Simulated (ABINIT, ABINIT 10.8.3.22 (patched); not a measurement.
## GaN (F-43m): changed settings of a GW run in ABINIT

What do changed inputs do to GW on GaN (F-43m)?

Calculated with ABINIT 10.8.3.22 (patched build); PBE and many-body steps on it, plane waves.

Most raw output is cut from this account.

## Step 1: Starting point

It takes space group F-43m (No. 216, cubic). The conventional cell has a = 4.507 Å, b = 4.507 Å, c = 4.507 Å, α = 90.00°, β = 90.00°, γ = 90.00°. Ga has 4 N at 1.95 Å nearest. N has 4 Ga at 1.95 Å nearest. Farther neighbours and most contacts between anions are not listed.

Coordinates:

```cif
data_structure
_symmetry_space_group_name_H-M 'F-43m'
_symmetry_Int_Tables_number 216
_cell_length_a 4.5070
_cell_length_b 4.5070
_cell_length_c 4.5070
_cell_angle_alpha 90.000
_cell_angle_beta 90.000
_cell_angle_gamma 90.000
_cell_volume 91.55
loop_
_atom_site_label
_atom_site_type_symbol
_atom_site_symmetry_multiplicity
_atom_site_Wyckoff_symbol
_atom_site_fract_x
_atom_site_fract_y
_atom_site_fract_z
_atom_site_occupancy
Ga1 Ga 4 a 0.00000 0.00000 0.00000 1
N1 N 4 c 0.25000 0.25000 0.25000 1
```

The cell and positions are those that the Materials Project relaxed with its own functionals (PBE, PBE+U or r2SCAN), kept fixed. This is not the form that GaN usually takes at ambient conditions.

## Step 2: Screening, 4×4×4 mesh, 23 bands, screening to 108.8 eV

This step: ABINIT 10.8.3.22 (patched build); RPA screening on PBE, plane waves, norm-conserving pseudopotentials.

The RPA dielectric matrix is built and inverted for each q.

run.abi reads:

```
acell 3*1.0 Angstrom
rprim 
  0.000000000000 2.253500607500 2.253500607500
  2.253500607500 0.000000000000 2.253500607500
  2.253500607500 2.253500607500 0.000000000000
ntypat 2
znucl 31 7
natom 2
typat 1 2
xred 
  0.000000000000 0.000000000000 0.000000000000
  0.750000000000 0.750000000000 0.750000000000
pp_dirpath "pseudos"
pseudos "Ga.upf, N.upf"
ecut 36
ngkpt 4 4 4
nshiftk 1
shiftk 0 0 0
kptopt 1
chksymbreak 0
istwfk *1
occopt 1
irdwfk 1
optdriver 3
nband 23
ecuteps 4
inclvkb 2
awtr 1
symchi 1
indata_prefix "in"
outdata_prefix "out"
tmpdata_prefix "tmp"
```

Command:

```
$ abinit run.abi > log
```

Elapsed: 5.3 s, on 1 MPI rank of Arm Neoverse V2, shared host; peak memory 0.12 GiB.

This step gave:

```
ε∞ with local fields, on this mesh, along the program's q direction : 9.307
the same without local fields                                       : 9.861
plasma frequency                                                    : 32.93 eV
plane waves in the screening matrix                                 : 59
```

Local fields lower ε∞ by 6 %. On a Γ-centred mesh this coarse the value itself is usually too large, while a short band sum pulls it down.

## Step 3: Base

The self-energy is evaluated for the states that the input lists, and the levels follow from it, in one-shot runs by the linearised quasiparticle equation.

This step: G0W0 on PBE, plane waves, norm-conserving pseudopotentials.

Edit run.abi of step 2 so:

```diff
@@ -23,8 +23,15 @@
 irdwfk 1
-optdriver 3
+optdriver 4
 nband 23
+gwcalctyp 0
+ecutsigx 36
+symsigma 1
+nkptgw 1
+kptgw 
+  0.0000000000 0.0000000000 0.0000000000
+bdgw 
+  7 13
 ecuteps 4
-inclvkb 2
-awtr 1
-symchi 1
+irdscr 1
+ppmodel 1
 indata_prefix "in"
```

Command:

```
$ abinit run.abi > log
```

Wall time 2.2 s (1 MPI rank); peak memory 0.13 GiB.

Numbers from this step:

```
G0W0 gap on the points computed              : 1.928 eV
starting gap on the mesh                     : 1.759 eV
k of the valence top                         : 0, 0, 0
k of the conduction bottom                   : 0, 0, 0
Z at the valence top                         : 0.792
Z at the conduction bottom                   : 0.816
least direct G0W0 gap on the computed points : 1.928 eV
```

The gap on the mesh goes from 1.76 eV to 1.93 eV, a correction of +0.17 eV.

## Step 4: Smaller part of the screening matrix

Edit run.abi of step 3 so:

```diff
@@ -33,3 +33,3 @@
   7 13
-ecuteps 4
+ecuteps 2
 irdscr 1
```

Command:

```
$ abinit run.abi > log
```

The job ended after 2 s (1 MPI rank; peak memory 0.13 GiB).

This step gave:

* G0W0 gap on the points computed: 1.756 eV
* starting gap on the mesh: 1.759 eV
* k of the valence top: 0, 0, 0
* k of the conduction bottom: 0, 0, 0
* Z at the valence top: 0.813
* Z at the conduction bottom: 0.831
* least direct G0W0 gap on the computed points: 1.756 eV

## Step 5: Broadening of the poles

Edit run.abi of step 4 so:

```diff
@@ -33,5 +33,6 @@
   7 13
-ecuteps 2
+ecuteps 4
 irdscr 1
 ppmodel 1
+zcut 0.01 eV
 indata_prefix "in"
```

Command:

```
$ abinit run.abi > log
```

Run time: 2.2 s. Hardware: 1 MPI rank; peak memory 0.13 GiB.

Numbers from this step:

- G0W0 gap on the points computed: 1.928 eV
- starting gap on the mesh: 1.759 eV
- k of the valence top: 0, 0, 0
- k of the conduction bottom: 0, 0, 0
- least direct G0W0 gap on the computed points: 1.928 eV

Against G0W0 in ABINIT (4×4×4 mesh, 23 bands, screening to 108.8 eV, Godby-Needs plasmon pole), the gap moves by +0.000 eV.

## Step 6: Exchange cutoff

Edit run.abi of step 5 so:

```diff
@@ -26,3 +26,3 @@
 gwcalctyp 0
-ecutsigx 36
+ecutsigx 10.8
 symsigma 1
@@ -36,3 +36,2 @@
 ppmodel 1
-zcut 0.01 eV
 indata_prefix "in"
```

Command:

```
$ abinit run.abi > log
```

It took 2 s on 1 MPI rank; peak memory 0.11 GiB.

Numbers from this step:

| Quantity | Value |
| --- | --- |
| G0W0 gap on the points computed | 1.667 eV |
| starting gap on the mesh | 1.759 eV |
| k of the valence top | 0, 0, 0 |
| k of the conduction bottom | 0, 0, 0 |
| Z at the valence top | 0.792 |
| Z at the conduction bottom | 0.816 |
| least direct G0W0 gap on the computed points | 1.667 eV |

## Step 7: Scissors in G

Edit run.abi of step 6 so:

```diff
@@ -26,3 +26,3 @@
 gwcalctyp 0
-ecutsigx 10.8
+ecutsigx 36
 symsigma 1
@@ -36,2 +36,3 @@
 ppmodel 1
+mbpt_sciss 1.0 eV
 indata_prefix "in"
```

Command:

```
$ abinit run.abi > log
```

Elapsed: 2.2 s, on 1 MPI rank; peak memory 0.13 GiB.

This step gave:

```yaml
g0w0_gap_on_the_points_computed: 2.035 eV
starting_gap_on_the_mesh: 1.759 eV
k_of_the_valence_top: 0, 0, 0
k_of_the_conduction_bottom: 0, 0, 0
z_at_the_valence_top: 0.794
z_at_the_conduction_bottom: 0.818
least_direct_g0w0_gap_on_the_computed_points: 2.035 eV
```

## Step 8: Exchange cutoff of one hartree

Edit run.abi of step 7 so:

```diff
@@ -26,3 +26,3 @@
 gwcalctyp 0
-ecutsigx 36
+ecutsigx 1
 symsigma 1
@@ -36,3 +36,2 @@
 ppmodel 1
-mbpt_sciss 1.0 eV
 indata_prefix "in"
```

Command:

```
$ abinit run.abi > log
```

Wall time 1.7 s (1 MPI rank); peak memory 0.11 GiB.

The run ended normally, though the input holds a fault or crude settings.

The fault put into this input: exchange cutoff of one hartree. It printed a gap of 0.70 eV, an artefact of the input.

## Step 9: Another k mesh than the file's

Edit run.abi of step 8 so:

```diff
@@ -15,3 +15,3 @@
 ecut 36
-ngkpt 4 4 4
+ngkpt 5 5 5
 nshiftk 1
@@ -26,3 +26,3 @@
 gwcalctyp 0
-ecutsigx 1
+ecutsigx 36
 symsigma 1
```

Command:

```
$ abinit run.abi > log
```

It took 1.2 s on 1 MPI rank; peak memory 0.05 GiB.

The run stopped with an error after 1.2 s.

The program's words: Cannot continue, basic dimensions/parameters reported in the header do not agree with input file. Check consistency between the content of the WFK external file and the input file.

The fault put into this input: another k mesh than the file's.

## Step 10: Side by side

Times are wall times on 1 MPI rank of Arm Neoverse V2, shared host, good to a factor of about two. A run's time includes the screening step that it read.

```
                                 run   mesh  bands  screening cutoff (eV)  DFT gap (eV)  gap on the mesh (eV)  direct (eV)  ε∞ used   time
                                base  4×4×4     23                  108.8         1.759                 1.928        1.928     9.31  7.6 s
smaller part of the screening matrix  4×4×4     23                   54.4         1.759                 1.756        1.756     9.31  7.3 s
             broadening of the poles  4×4×4     23                  108.8         1.759                 1.928        1.928     9.31  7.6 s
                     exchange cutoff  4×4×4     23                  108.8         1.759                 1.667        1.667     9.31  7.4 s
                       scissors in G  4×4×4     23                  108.8         1.759                 2.035        2.035     9.31  7.6 s
```

## Step 11: What came out

| Quantity | Value |
| --- | --- |
| base | 1.928 eV |
| smaller part of the screening matrix | 1.756 eV |
| broadening of the poles | 1.928 eV |
| exchange cutoff | 1.667 eV |
| scissors in G | 2.035 eV |
| known limits | not at the basis limit; exchange with frozen shells missing; no spin-orbit coupling; coarse k mesh |

In words: Smaller part of the screening matrix: −0.172 eV against base (keys changed: ecuteps). Broadening of the poles: no change against base (keys changed: zcut). Exchange cutoff: −0.261 eV against base (keys changed: ecutsigx). Scissors in G: +0.107 eV against base (keys changed: mbpt_sciss). Bands and cutoff are finite, so the gap is not at the basis limit. The miss can reach some tenths of an eV and take either sign; the mesh is an error of its own. In the G0W0 runs levels were corrected at 1 k point alone, so a gap called «on the mesh» is the least over those, and an edge elsewhere would be missed. The 4×4×4 mesh is coarse for this cell, which bears on the long-range parts of exchange and screening. The norm-conserving file of at least one element keeps a d shell over frozen s and p shells of the same row. Exchange with those shells is missing from the self-energy, an error of 0.3 to 0.9 eV in cases checked, whose sign depends on which edge lies on those atoms. The many-body steps are scalar-relativistic: spin-orbit coupling is not in them.

[Paths, hosts, dates, memory and timing lines, banners, echoed tables and standing remarks are left out of the program output.]

[Logs are printed without paths, hosts, clocks, repeated set-up lines and the standing remarks that a program may print on its own settings, such as how far it seeks lower states.]

[Runs of the session that timed out or met a known fault of the program may be left out.]

[Hosts, paths, dates, database ids (printed as entryN), source tags and the programs' standing remarks are cut or masked in the printed files.]

[G0W0 gaps are taken among the corrected bands and points alone; a level outside them can change the order at an edge.]

[Where the unnamed code stands beside ABINIT at settings called matched, ABINIT's density can come from a denser mesh and the files from another edition; pairs whose starting gaps differed by over 0.03 eV were left out, so agreement reads better than it is.]
